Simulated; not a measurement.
All by the program, LDA, independent particles, without spin-orbit coupling, without spin polarisation; meshes and broadenings differ.

Problem. Order these by least direct gap, lowest first.
A. MoS2 (P6_3/mmc), 17.9 Å³ an atom
B. CaS (Fm-3m), 23.0 Å³ an atom
C. Bi2Te2PbS2 (R-3m), 30.4 Å³ an atom
D. MoSe2 (P6_3/mmc), 20.1 Å³ an atom

Solution. C (0.23 eV), D (1.37 eV), A (1.65 eV), B (2.99 eV).

For reference: MoS2, least direct gap 1.65 eV, ε∞ = 16.50 along the first axis, strongest peak along the first axis at 2.80 eV; Bi2Te2PbS2, least direct gap 0.23 eV, ε∞ = 24.74 along the first axis, strongest peak along the first axis at 2.29 eV; CaS, least direct gap 2.99 eV, ε∞ = 5.78 along the first axis, strongest peak along the first axis at 6.08 eV; MoSe2, least direct gap 1.37 eV, ε∞ = 17.57 along the first axis, strongest peak along the first axis at 2.74 eV.

Wall times in the study that this comes from, which may hold more runs than are used here (cutoff 420 eV), on shared hosts:

| run | level | formula | atoms | k-mesh | dense mesh | hardware | wall time |
| --- | --- | --- | --- | --- | --- | --- | --- |
| SCF and bands | PBE | MoS2 | 6 | 8×8×2 | – | 4 threads of Arm Neoverse V2 | 2.4 s |
| SCF and optical response | LDA | MoS2 | 6 | 8×8×2 | 9×9×2 | 4 threads of Arm Neoverse V2 | 55 s |
| SCF and bands | PBE | Bi2Te2PbS2 | 7 | 6×6×6 | – | 4 threads of Arm Neoverse V2 | 9.8 s |
| SCF and optical response | LDA | Bi2Te2PbS2 | 7 | 6×6×6 | 6×6×6 | 4 threads of Arm Neoverse V2 | 5.8 min |
| SCF and bands | PBE | CaS | 2 | 7×7×7 | – | 2 threads of Arm Neoverse V2 | 1.5 s |
| SCF and optical response | LDA | CaS | 2 | 7×7×7 | 9×9×9 | 2 threads of Arm Neoverse V2 | 11 s |
| SCF and bands | PBE | MoSe2 | 6 | 8×8×2 | – | 4 threads of Arm Neoverse V2 | 4.9 s |
| SCF and optical response | LDA | MoSe2 | 6 | 8×8×2 | 9×9×2 | 4 threads of Arm Neoverse V2 | 2.3 min |
